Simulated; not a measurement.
Records of electronic-structure calculations.

```
! title: Cs (Im-3m, 1 atom in the cell): phonons and vibrational spectra
! method: DFT PBE, scalar-relativistic, plane waves, PAW
! program: unnamed code
! settings of one run: cutoff 420 eV, 12×12×12 k-mesh, 4×4×4 q-mesh, Methfessel-Paxton occupations, smearing width 0.15 eV
! cost: 2 runs, 3.9 min in all on 4 threads of Arm Neoverse V1, shared host (the runs of this entry)
! notes: With no gap, or one that is small against the smearing, the frequencies hang on the k mesh and the smearing, most of all near Kohn anomalies. Spin-orbit coupling is left out, which can matter for the heavy elements here. These are harmonic frequencies at zero temperature: anharmonic shifts, linewidths and thermal expansion are left out.
! space group (within 0.01 Å): Im-3m
! volume per atom: 117 Å³
! electronic character: no gap on this mesh
! lowest mode on the q mesh (acoustic modes at Γ apart): 4.3 cm⁻¹
! highest frequency on the path or at a solved wavevector: 35.3 cm⁻¹
! zero-point energy per atom: 4.14 meV
! heat capacity at 300 K: 24.9 J/(mol atoms K)
! vibrational entropy at 300 K: 83.1 J/(mol atoms K)
! Debye temperature (second moment): 44 K
! imaginary modes on the 4×4×4 q mesh: none
CELL_PARAMETERS angstrom
-3.07943 3.07943 3.07943
3.07943 -3.07943 3.07943
3.07943 3.07943 -3.07943
ATOMIC_POSITIONS crystal
Cs 0.00000 0.00000 0.00000
```

[Logs are printed without paths, hosts, clocks, repeated set-up lines and the standing remarks that a program may print on its own settings, such as how far it seeks lower states.]

[Hosts, paths, dates, database ids (printed as entryN), source tags and the programs' standing remarks are cut or masked in the printed files.]
